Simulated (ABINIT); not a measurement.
## Excitons of MoSe2 (P6_3/mmc): kernels and approximations

Aim: the absorption spectrum of MoSe2 (P6_3/mmc) with electron-hole interaction, and what each part of the kernel does.

Main program and level: ABINIT 10.8.3; PBE and many-body steps on it, plane waves.

The database entry behind the starting cell has ideal inner coordinates that were not refined, so it need not match the best structure at ambient conditions.

## Step 1: The structure

The structure is hexagonal, space group P6_3/mmc (No. 194). Conventional cell: a = 3.288 Å, b = 3.288 Å, c = 12.900 Å, α = 90.00°, β = 90.00°, γ = 120.00°. Nearest to Mo lie 6 Se at 2.49 Å. Nearest to Se lie 3 Mo at 2.49 Å. Farther neighbours and most contacts between anions are not listed.

Structure file:

```cif
data_structure
_symmetry_space_group_name_H-M 'P 1'
_symmetry_Int_Tables_number 1
_cell_length_a 3.2880
_cell_length_b 3.2880
_cell_length_c 12.9000
_cell_angle_alpha 90.000
_cell_angle_beta 90.000
_cell_angle_gamma 120.000
_cell_volume 120.78
loop_
_atom_site_label
_atom_site_type_symbol
_atom_site_fract_x
_atom_site_fract_y
_atom_site_fract_z
_atom_site_occupancy
Mo1 Mo 0.33333 0.66667 0.25000 1
Mo2 Mo 0.66667 0.33333 0.75000 1
Se3 Se 0.33333 0.66667 0.62500 1
Se4 Se 0.66667 0.33333 0.12500 1
Se5 Se 0.33333 0.66667 0.87500 1
Se6 Se 0.66667 0.33333 0.37500 1
```

The cell and positions come from the Crystallography Open Database and are kept as given unless a step says otherwise.

## Step 2: Empty states on the mesh, 3×3×1 mesh, 225 bands

This step: ABINIT 10.8.3; DFT, PBE, plane waves, norm-conserving pseudopotentials.

The sums over transitions need many empty states on a uniform mesh; this step solves for them.

Contents of run.abi:

```
acell 3*1.0 Angstrom
rprim 
  3.287999999975 0.000000000006 0.000000000000
  -1.643999999993 2.847491527619 0.000000000000
  0.000000000000 0.000000000000 12.900000000000
ntypat 2
znucl 42 34
natom 6
typat 1 1 2 2 2 2
xred 
  0.333333333333 0.666666666667 0.250000000000
  0.666666666667 0.333333333333 0.750000000000
  0.333333333333 0.666666666667 0.625000000000
  0.666666666667 0.333333333333 0.125000000000
  0.333333333333 0.666666666667 0.875000000000
  0.666666666667 0.333333333333 0.375000000000
pp_dirpath "pseudos"
pseudos "Mo.upf, Se.upf"
ecut 48
ngkpt 3 3 1
nshiftk 1
shiftk 0 0 0
kptopt 1
chksymbreak 0
iscf -2
irdden 1
istwfk *1
nband 225
nbdbuf 20
tolwfr 1e-09
nstep 60
prtvol 0
indata_prefix "in"
outdata_prefix "out"
tmpdata_prefix "tmp"
```

Started as:

```bash
OMP_NUM_THREADS=2 mpirun -n 3 abinit run.abi > log
```

Numbers of over 12 decimals in the logs are rounded to 6 here.

What it wrote:

```text
.Version 10.8.3 of ABINIT. v10.8.2 released Aug 2026.

 Symmetries : space group P6_3/m m c (#194); Bravais hP (primitive hexag.)
[... echo of the input left out ...]
== DATASET  1 ==================================================================
-   mpi_nproc: 3, omp_nthreads: 2 (-1 if OMP is not activated)

--- !DatasetInfo
iteration_state: {dtset: 1, }
dimensions: {natom: 6, nkpt: 3, mband: 225, nsppol: 1, nspinor: 1, nspden: 1, mpw: 12966, }
cutoff_energies: {ecut:  48.0, pawecutdg:  -1.0, }
[...]
2.43270    2.43860    2.43860    2.45735    2.46073    2.46737    2.47219    2.47356
   2.47357    2.49433    2.51179    2.51193    2.51230    2.51511    2.51549    2.51656
   2.51939
 prteigrs : prtvol=0 or 1, do not print more k-points.

== END DATASET(S) ==============================================================
================================================================================

 -outvars: echo values of variables after computation  --------
            nband         225
             nkpt           3
          spgroup         194
 [... the other variables as echoed above ...]

 Calculation completed.
```

Elapsed: 1.7 min, on 3 MPI ranks of Arm Neoverse V1, shared host; peak memory 0.4 GiB; 8 min of CPU time.

Numbers from this step:

```yaml
gap: 0.8933 eV
k_of_the_valence_top: 0, 0, 0
k_of_the_conduction_bottom: 0.3333, 0.3333, 0
least_direct_gap: 1.376 eV
k_points_computed: 3
lowest_point_of_the_top_converged_band_above_the_valence_top: 54.9303 eV
```

On this mesh the gap is 0.893 eV.

The density comes from a self-consistent run that is not shown.

## Step 3: Screening, 3×3×1 mesh, 205 bands, screening to 130.6 eV

The RPA dielectric matrix is built and inverted for each q.

This step: RPA screening on PBE, plane waves, norm-conserving pseudopotentials.

Changes to run.abi since step 2:

```diff
@@ -24,10 +24,11 @@
 chksymbreak 0
-iscf -2
-irdden 1
 istwfk *1
-nband 225
-nbdbuf 20
-tolwfr 1e-09
-nstep 60
-prtvol 0
+occopt 1
+irdwfk 1
+optdriver 3
+nband 205
+ecuteps 4.8
+inclvkb 2
+awtr 1
+symchi 1
 indata_prefix "in"
```

Started as:

```bash
OMP_NUM_THREADS=1 mpirun -n 8 abinit run.abi > log
```

What it wrote:

```text
.Version 10.8.3 of ABINIT. v10.8.2 released Aug 2026.

 Symmetries : space group P6_3/m m c (#194); Bravais hP (primitive hexag.)
[... echo of the input left out ...]
== DATASET  1 ==================================================================
-   mpi_nproc: 8, omp_nthreads: 1 (-1 if OMP is not activated)

--- !DatasetInfo
iteration_state: {dtset: 1, }
dimensions: {natom: 6, nkpt: 3, mband: 205, nsppol: 1, nspinor: 1, nspden: 1, mpw: 12966, }
cutoff_energies: {ecut:  48.0, pawecutdg:  -1.0, }
[...]
--------------------------------------------------------------------------------
[... chi0 elements left out ...]
 For q-point:  0.000010 0.000020 0.000030
  dielectric constant =  18.6180
  dielectric constant without local fields =  21.0224

  Average fulfillment of the sum rule on Im[epsilon] for q-point    1 :     41.43  [%]
[... wings left out ...]
  q-point number  2        q = ( 0.333333, 0.000000, 0.000000) [r.l.u.]
--------------------------------------------------------------------------------
[... chi0 elements left out ...]
  Average fulfillment of the sum rule on Im[epsilon] for q-point    2 :     39.59  [%]

 [... 1 further q-points ...]
```

The job ended after 68 s (8 MPI ranks; peak memory 3.6 GiB; 9 min of CPU time).

This step gave:

```yaml
eps_infinity_with_local_fields_on_this_mesh_along_the_program_s_q_direction: 18.62
the_same_without_local_fields: 21.02
plasma_frequency: 37.62 eV
plane_waves_in_the_screening_matrix: 379
```

Local fields lower ε∞ by 11 %. On a Γ-centred mesh this coarse the value itself is usually too large, while a short band sum pulls it down.

## Step 4: Self-energy, 3×3×1 mesh, 205 bands, screening to 130.6 eV

The self-energy is evaluated for the states that the input lists, and the levels follow from it, in one-shot runs by the linearised quasiparticle equation.

This step: G0W0 on PBE, plane waves, norm-conserving pseudopotentials.

Changes to run.abi since step 3:

```diff
@@ -27,8 +27,17 @@
 irdwfk 1
-optdriver 3
+optdriver 4
 nband 205
+gwcalctyp 0
+ecutsigx 48
+symsigma 1
+nkptgw 2
+kptgw 
+  0.0000000000 0.0000000000 0.0000000000
+  0.3333333333 0.3333333333 0.0000000000
+bdgw 
+  61 64
+  61 64
 ecuteps 4.8
-inclvkb 2
-awtr 1
-symchi 1
+irdscr 1
+ppmodel 1
 indata_prefix "in"
```

What it wrote:

```text
.Version 10.8.3 of ABINIT. v10.8.2 released Aug 2026.

 Symmetries : space group P6_3/m m c (#194); Bravais hP (primitive hexag.)
[... echo of the input left out ...]
== DATASET  1 ==================================================================
-   mpi_nproc: 8, omp_nthreads: 1 (-1 if OMP is not activated)

--- !DatasetInfo
iteration_state: {dtset: 1, }
dimensions: {natom: 6, nkpt: 3, mband: 205, nsppol: 1, nspinor: 1, nspden: 1, mpw: 12966, }
cutoff_energies: {ecut:  48.0, pawecutdg:  -1.0, }
[...]
Band     E0 <VxcDFT>   SigX SigC(E0)      Z dSigC/dE  Sig(E)    E-E0       E
[...]
63  10.132 -17.558 -12.754  -3.787   0.778  -0.285 -16.766   0.792  10.924
       64  10.132 -17.558 -12.754  -3.787   0.778  -0.285 -16.766   0.792  10.924

== END DATASET(S) ==============================================================
================================================================================

 -outvars: echo values of variables after computation  --------
           etotal      0.0000000000E+00
            nband         205
             nkpt           3
          spgroup         194
 [... the other variables as echoed above ...]

 Calculation completed.
```

Wall time 13 s (8 MPI ranks); peak memory 2 GiB; 1.7 min of CPU time.

This step gave:

* G0W0 gap on the points computed: 1.454 eV
* starting gap on the mesh: 0.8933 eV
* k of the valence top: 0, 0, 0
* k of the conduction bottom: 0.3333, 0.3333, 0
* least direct G0W0 gap on the computed points: 1.948 eV

The gap on the mesh goes from 0.89 eV to 1.45 eV, a correction of +0.56 eV.

The gap opens by 0.561 eV; the next steps shift the empty bands rigidly by 0.572 eV, the correction at the start's least direct gap.

## Step 5: Excitons

Optical absorption needs the electron-hole interaction, solved here in a basis of vertical transitions on the mesh.

This step: Bethe-Salpeter equation on PBE with a scissors shift, plane waves, norm-conserving pseudopotentials.

Changes to run.abi since step 4:

```diff
@@ -27,17 +27,17 @@
 irdwfk 1
-optdriver 4
-nband 205
-gwcalctyp 0
-ecutsigx 48
-symsigma 1
-nkptgw 2
-kptgw 
-  0.0000000000 0.0000000000 0.0000000000
-  0.3333333333 0.3333333333 0.0000000000
-bdgw 
-  61 64
-  61 64
-ecuteps 4.8
+optdriver 99
+bs_calctype 1
+mbpt_sciss 0.572 eV
+bs_loband 56
+nband 70
+bs_exchange_term 1
+bs_coulomb_term 11
+bs_coupling 0
+bs_algorithm 1
+bs_freq_mesh 0 5 0.05 eV
+zcut 0.1 eV
+ecuteps 3
+ecutwfn 24
+inclvkb 2
 irdscr 1
-ppmodel 1
 indata_prefix "in"
```

What it wrote:

```text
.Version 10.8.3 of ABINIT. v10.8.2 released Aug 2026.

 Symmetries : space group P6_3/m m c (#194); Bravais hP (primitive hexag.)
[... echo of the input left out ...]
== DATASET  1 ==================================================================
-   mpi_nproc: 8, omp_nthreads: 1 (-1 if OMP is not activated)

--- !DatasetInfo
iteration_state: {dtset: 1, }
dimensions: {natom: 6, nkpt: 3, mband: 70, nsppol: 1, nspinor: 1, nspden: 1, mpw: 4586, }
cutoff_energies: {ecut:  24.0, pawecutdg:  -1.0, }
electrons: {nelect:   1.24000000E+02, charge:   0.00000000E+00, occopt:   1.00000000E+00, tsmear:   1.00000000E-02, }

 Exciton: Calculation of dielectric properties by solving the Bethe-Salpeter equation
 in frequency domain and reciprocal space on a transitions basis set.
 Based on a program developed by L. Reining, V. Olevano, F. Sottile,
 S. Albrecht, and G. Onida. Incorporated in ABINIT by M. Giantomassi.

.Using double precision arithmetic ; gwpc =  8

[... cell and pseudopotentials left out ...]
--------------------------------------------------------------------------------

 ==== K-mesh for the wavefunctions ====
 Number of points in the irreducible wedge :     3
[... list of points left out ...]
 Together with 24 symmetry operations and time-reversal symmetry
 yields     9 points in the full Brillouin Zone.

 ==== Q-mesh for the screening function ====
 Number of points in the irreducible wedge :     3
[... list of points left out ...]
 Together with 24 symmetry operations and time-reversal symmetry
 yields     9 points in the full Brillouin Zone.

 vcoul_init : cutoff-mode = AUXILIARY_FUNCTION
 q-points for optical limit:   1
     1)      0.000010    0.000020    0.000030
 setmesh: FFT mesh size selected  =    20x   20x   80
          total number of points  =        32000

 ==== Fundamental parameters for the solution of the Bethe-Salpeter equation: ====
 Algorithm: Direct diagonalization.
 Dimension of the v, W matrices,  npweps  = 217
 Cutoff for the wavefunctions,    npwwfn  = 4577
 Number of k-points in the IBZ,   nkibz   = 3
 Highest empty band included,     nband   = 70
 === Spin UP ===
 Number of resonant transitions          504
 Lowest occupied state                   56
 Highest occupied state                  62
 Lowest unoccupied state                 63
 Highest unoccupied state                70
 Minimum frequency [eV]           Emin    =   0.00
 Maximum frequency [eV]           Emax    =   5.00
 Frequency step [eV]              dE      =   0.05
 Lorentzian broadening [eV]       eta     =   0.10
 RPA L0 with KS energies and KS wavefunctions
 Scissors operator energy [eV] =          0.57
 Local fields effects (v term) included
 Excitonic effects (W term) included
 Full W_GG' included
 W is read from an external SCR file
 Resonant-only calculation (Hermitian case)

 Calculating epsilon_Macro(q-->0,w), along the following directions:
 q = (  0.856409  0.000000  0.000000) [r.l.u.]
 q = (  0.000000  0.856409  0.000000) [r.l.u.]
 q = (  0.000000  0.000000  3.879794) [r.l.u.]
 q = (  0.988896 -0.494448  0.000000) [r.l.u.]
 q = (  0.000000  0.856409  0.000000) [r.l.u.]
 q = (  0.000000  0.000000  3.879794) [r.l.u.]
 Number of electrons calculated from density =  123.1004; Expected =  124.0000
 average of density, n =  0.151035
 r_s =    1.1649
 omega_plasma =   37.4882 [eV]

. Writing resonant excitonic Hamiltonian on file out_BSR; file size=   0.00 [Gb].
 Direct diagonalization of the resonant excitonic Hamiltonian, Matrix size= 504
. Using LAPACK sequential version.
 Excitonic eigenvalues in eV up to n=   32
   1.59863   1.60056   1.60081   1.60274   2.08676   2.08710   2.08755   2.08788
   2.55840   2.59658   2.71835   2.73156   2.73163   2.77937   2.77939   2.80910
   3.03109   3.03115   3.03689   3.03725   3.07573   3.07610   3.11904   3.12902
   3.12919   3.14033   3.14384   3.14399   3.16527   3.17984   3.20443   3.20461

 First excitonic eigenvalue=    1.60 [eV]
 Last  excitonic eigenvalue=   16.00 [eV]

 GW  direct gap       1.95  0.00 [eV]
 EXC direct gap       1.60  0.00 [eV]
 EXC binding energy   0.35  0.00 [eV]

 Excitonic eigenvalues up to the GW energy gap [eV]
  1 (  1.60  0.00)
  2 (  1.60  0.00)
  3 (  1.60  0.00)
  4 (  1.60  0.00)

 Macroscopic dielectric function:
 omega [eV] <KS_RPA_nlf>  <GW_RPA_nlf>  <BSE>
   0.0000  14.7028   0.0000  11.8444   0.0000  13.4687   0.0000
   0.0500  14.7122   0.0383  11.8483   0.0155  13.4757   0.0284
   0.1000  14.7405   0.0770  11.8598   0.0311  13.4968   0.0571
   0.1500  14.7881   0.1167  11.8791   0.0468  13.5322   0.0864
   0.2000  14.8554   0.1580  11.9063   0.0629  13.5821   0.1165
   0.2500  14.9435   0.2014  11.9415   0.0794  13.6472   0.1479
   0.3000  15.0535   0.2477  11.9850   0.0963  13.7282   0.1809
   0.3500  15.1869   0.2975  12.0371   0.1140  13.8258   0.2160
   0.4000  15.3456   0.3520  12.0981   0.1323  13.9412   0.2535
   0.4500  15.5321   0.4121  12.1684   0.1516  14.0756   0.2941

 Writing KS-RPA macroscopic dielectric function without local fields to file: out_RPA_NLF_MDF
 Writing GW-RPA macroscopic dielectric function without local fields to file: out_GW_NLF_MDF
 Writing EXC Macroscopic dielectric function to file: out_EXC_MDF

== END DATASET(S) ==============================================================
================================================================================

 -outvars: echo values of variables after computation  --------
           etotal      0.0000000000E+00
            nband          70
             nkpt           3
          spgroup         194
 [... the other variables as echoed above ...]

 Calculation completed.
```

Elapsed: 14 s, on 8 MPI ranks; peak memory 1.1 GiB.

This step gave:

| Property | Result |
| --- | --- |
| direct gap of the transition levels | 1.948 eV |
| transitions in the window | 504 |
| first strong exciton (over a fiftieth of the strongest listed) | 1.601 eV |
| lowest state | 1.599 eV |
| binding of the lowest state below the direct gap | 0.3494 eV |
| Coulomb term of one mesh cell | 0.2136 eV |

The binding is 1.6 times the screened Coulomb term of one mesh cell (0.21 eV), so it is not shown settled.

The lowest state lies at 1.599 eV, 0.349 eV under the direct gap.

Lines within 3 meV are set at the lowest of them, and the highest group, which the list may cut short, is left out. Exciton lines, with heights relative to the strongest:

```csv
position (eV),lines merged,"oscillator strength, relative"
1.599,4,100
2.087,4,1.6
2.558,1,0.0
2.597,1,3.3
2.718,1,0.0
2.732,2,0.0
2.779,2,0.0
```

The ε₂ has structure finer than the step of the table below, so its rows give means over 0.2 eV, whole bins alone (the curve runs from 0 to 5 eV). Peaks (eV: height): BSE 1.60: 48.6, 3.35: 41.7; no electron-hole interaction 1.95: 33.1, 3.70: 37.3, 4.85: 12.5; Kohn-Sham, no shift 1.40: 32.8, 3.10: 37.6, 4.30: 12.6.

Mean over the three Cartesian directions of q; broadening 0.1 eV; transition window only. Limits: finite bands, cutoff and mesh; no spin-orbit coupling; coarse k mesh; exciton not shown settled in the k mesh. The ε₂ by photon energy; means over each step:

```csv
photon energy (eV),BSE,no electron-hole interaction,"Kohn-Sham, no shift"
0.2,0.117,0.0632,0.160
0.4,0.256,0.133,0.356
0.6,0.447,0.218,0.655
0.8,0.761,0.333,1.22
1.0,1.39,0.507,2.72
1.2,3.11,0.805,9.91
1.4,11.4,1.43,29.1
1.6,37.8,3.20,21.0
1.8,12.0,12.6,5.41
2.0,3.97,29.9,2.73
2.2,2.46,18.2,3.62
2.4,2.21,4.67,3.20
2.6,3.54,2.72,5.94
2.8,5.07,3.76,9.62
3.0,16.0,3.22,24.0
3.2,29.6,6.75,31.1
3.4,33.3,10.2,14.9
3.6,10.2,27.3,5.70
3.8,5.17,29.1,5.33
4.0,3.88,12.8,4.86
4.2,5.51,5.40,9.40
4.4,7.41,5.27,9.86
4.6,4.81,5.01,9.35
4.8,4.40,10.3,7.27
```

## Step 6: Model screening

Changes to run.abi since step 5:

```diff
@@ -30,6 +30,6 @@
 mbpt_sciss 0.572 eV
-bs_loband 56
-nband 70
+bs_loband 61
+nband 64
 bs_exchange_term 1
-bs_coulomb_term 11
+bs_coulomb_term 21
 bs_coupling 0
@@ -41,3 +41,4 @@
 inclvkb 2
-irdscr 1
+mdf_epsinf 18.62
+irdden 1
 indata_prefix "in"
```

What it wrote:

```text
.Version 10.8.3 of ABINIT. v10.8.2 released Aug 2026.

 Symmetries : space group P6_3/m m c (#194); Bravais hP (primitive hexag.)
[... echo of the input left out ...]
== DATASET  1 ==================================================================
-   mpi_nproc: 8, omp_nthreads: 1 (-1 if OMP is not activated)

--- !DatasetInfo
iteration_state: {dtset: 1, }
dimensions: {natom: 6, nkpt: 3, mband: 64, nsppol: 1, nspinor: 1, nspden: 1, mpw: 4586, }
cutoff_energies: {ecut:  24.0, pawecutdg:  -1.0, }
electrons: {nelect:   1.24000000E+02, charge:   0.00000000E+00, occopt:   1.00000000E+00, tsmear:   1.00000000E-02, }

 Exciton: Calculation of dielectric properties by solving the Bethe-Salpeter equation
 in frequency domain and reciprocal space on a transitions basis set.
 Based on a program developed by L. Reining, V. Olevano, F. Sottile,
 S. Albrecht, and G. Onida. Incorporated in ABINIT by M. Giantomassi.

.Using double precision arithmetic ; gwpc =  8

[... cell and pseudopotentials left out ...]
--------------------------------------------------------------------------------

 ==== K-mesh for the wavefunctions ====
 Number of points in the irreducible wedge :     3
[... list of points left out ...]
 Together with 24 symmetry operations and time-reversal symmetry
 yields     9 points in the full Brillouin Zone.

 ==== Q-mesh for the screening function ====
 Number of points in the irreducible wedge :     3
[... list of points left out ...]
 Together with 24 symmetry operations and time-reversal symmetry
 yields     9 points in the full Brillouin Zone.

 vcoul_init : cutoff-mode = AUXILIARY_FUNCTION
 q-points for optical limit:   1
     1)      0.000010    0.000020    0.000030
 setmesh: FFT mesh size selected  =    20x   20x   80
[...]
average of density, n =  0.151035
 r_s =    1.1649
 omega_plasma =   37.4882 [eV]

. Writing resonant excitonic Hamiltonian on file out_BSR; file size=   0.00 [Gb].
 Direct diagonalization of the resonant excitonic Hamiltonian, Matrix size= 36
. Using LAPACK sequential version.
 Excitonic eigenvalues in eV up to n=   32
   1.69940   1.70090   1.70184   1.70332   1.93274   1.93303   1.93375   1.93403
   2.77202   2.77205   3.08417   3.08444   3.11554   3.11575   3.15350   3.24473
   3.24498   3.25157   3.28139   3.29774   3.29823   3.30076   3.30274   3.30332
   3.32167   3.32267   3.32594   3.32960   3.48805   3.48905   3.52348   3.52430

 First excitonic eigenvalue=    1.70 [eV]
 Last  excitonic eigenvalue=    5.42 [eV]

 GW  direct gap       1.95  0.00 [eV]
 EXC direct gap       1.70  0.00 [eV]
 EXC binding energy   0.25  0.00 [eV]

 Excitonic eigenvalues up to the GW energy gap [eV]
  1 (  1.70  0.00)
  2 (  1.70  0.00)
  3 (  1.70  0.00)
[...]
7 (  1.93  0.00)
  8 (  1.93  0.00)

 Macroscopic dielectric function:
 omega [eV] <KS_RPA_nlf>  <GW_RPA_nlf>  <BSE>
   0.0000   8.0516   0.0000   6.1008   0.0000   6.9369   0.0000
   0.0500   8.0596   0.0328   6.1038   0.0121   6.9417   0.0192
   0.1000   8.0838   0.0660   6.1128   0.0243   6.9559   0.0387
[...]
0.4000   8.6056   0.3066   6.2999   0.1047   7.2568   0.1714
   0.4500   8.7679   0.3607   6.3555   0.1204   7.3478   0.1987

 Writing KS-RPA macroscopic dielectric function without local fields to file: out_RPA_NLF_MDF
 Writing GW-RPA macroscopic dielectric function without local fields to file: out_GW_NLF_MDF
 Writing EXC Macroscopic dielectric function to file: out_EXC_MDF

== END DATASET(S) ==============================================================
================================================================================

 -outvars: echo values of variables after computation  --------
           etotal      0.0000000000E+00
            nband          64
             nkpt           3
          spgroup         194
 [... the other variables as echoed above ...]

 Calculation completed.
```

Wall time 5.9 s (8 MPI ranks); peak memory 0.36 GiB.

Numbers from this step:

```yaml
direct_gap_of_the_transition_levels: 1.948 eV
transitions_in_the_window: 36
first_strong_exciton_over_a_fiftieth_of_the_strongest_listed: 1.702 eV
lowest_state: 1.699 eV
binding_of_the_lowest_state_below_the_direct_gap: 0.2486 eV
coulomb_term_of_one_mesh_cell: 0.2136 eV
```

The binding is 1.2 times the screened Coulomb term of one mesh cell (0.21 eV), so it is not shown settled.

The lowest state lies at 1.699 eV, 0.249 eV under the direct gap.

(Continued in part 2 of 3.)

[Paths, hosts, dates, memory and timing lines, banners, echoed tables and standing remarks are left out of the program output.]

[Logs are printed without paths, hosts, clocks, repeated set-up lines and the standing remarks that a program may print on its own settings, such as how far it seeks lower states.]

[Runs of the session that timed out or met a known fault of the program may be left out.]

[Hosts, paths, dates, database ids (printed as entryN), source tags and the programs' standing remarks are cut or masked in the printed files.]

[G0W0 gaps are taken among the corrected bands and points alone; a level outside them can change the order at an edge.]

[Where the unnamed code stands beside ABINIT at settings called matched, ABINIT's density can come from a denser mesh and the files from another edition; pairs whose starting gaps differed by over 0.03 eV were left out, so agreement reads better than it is.]
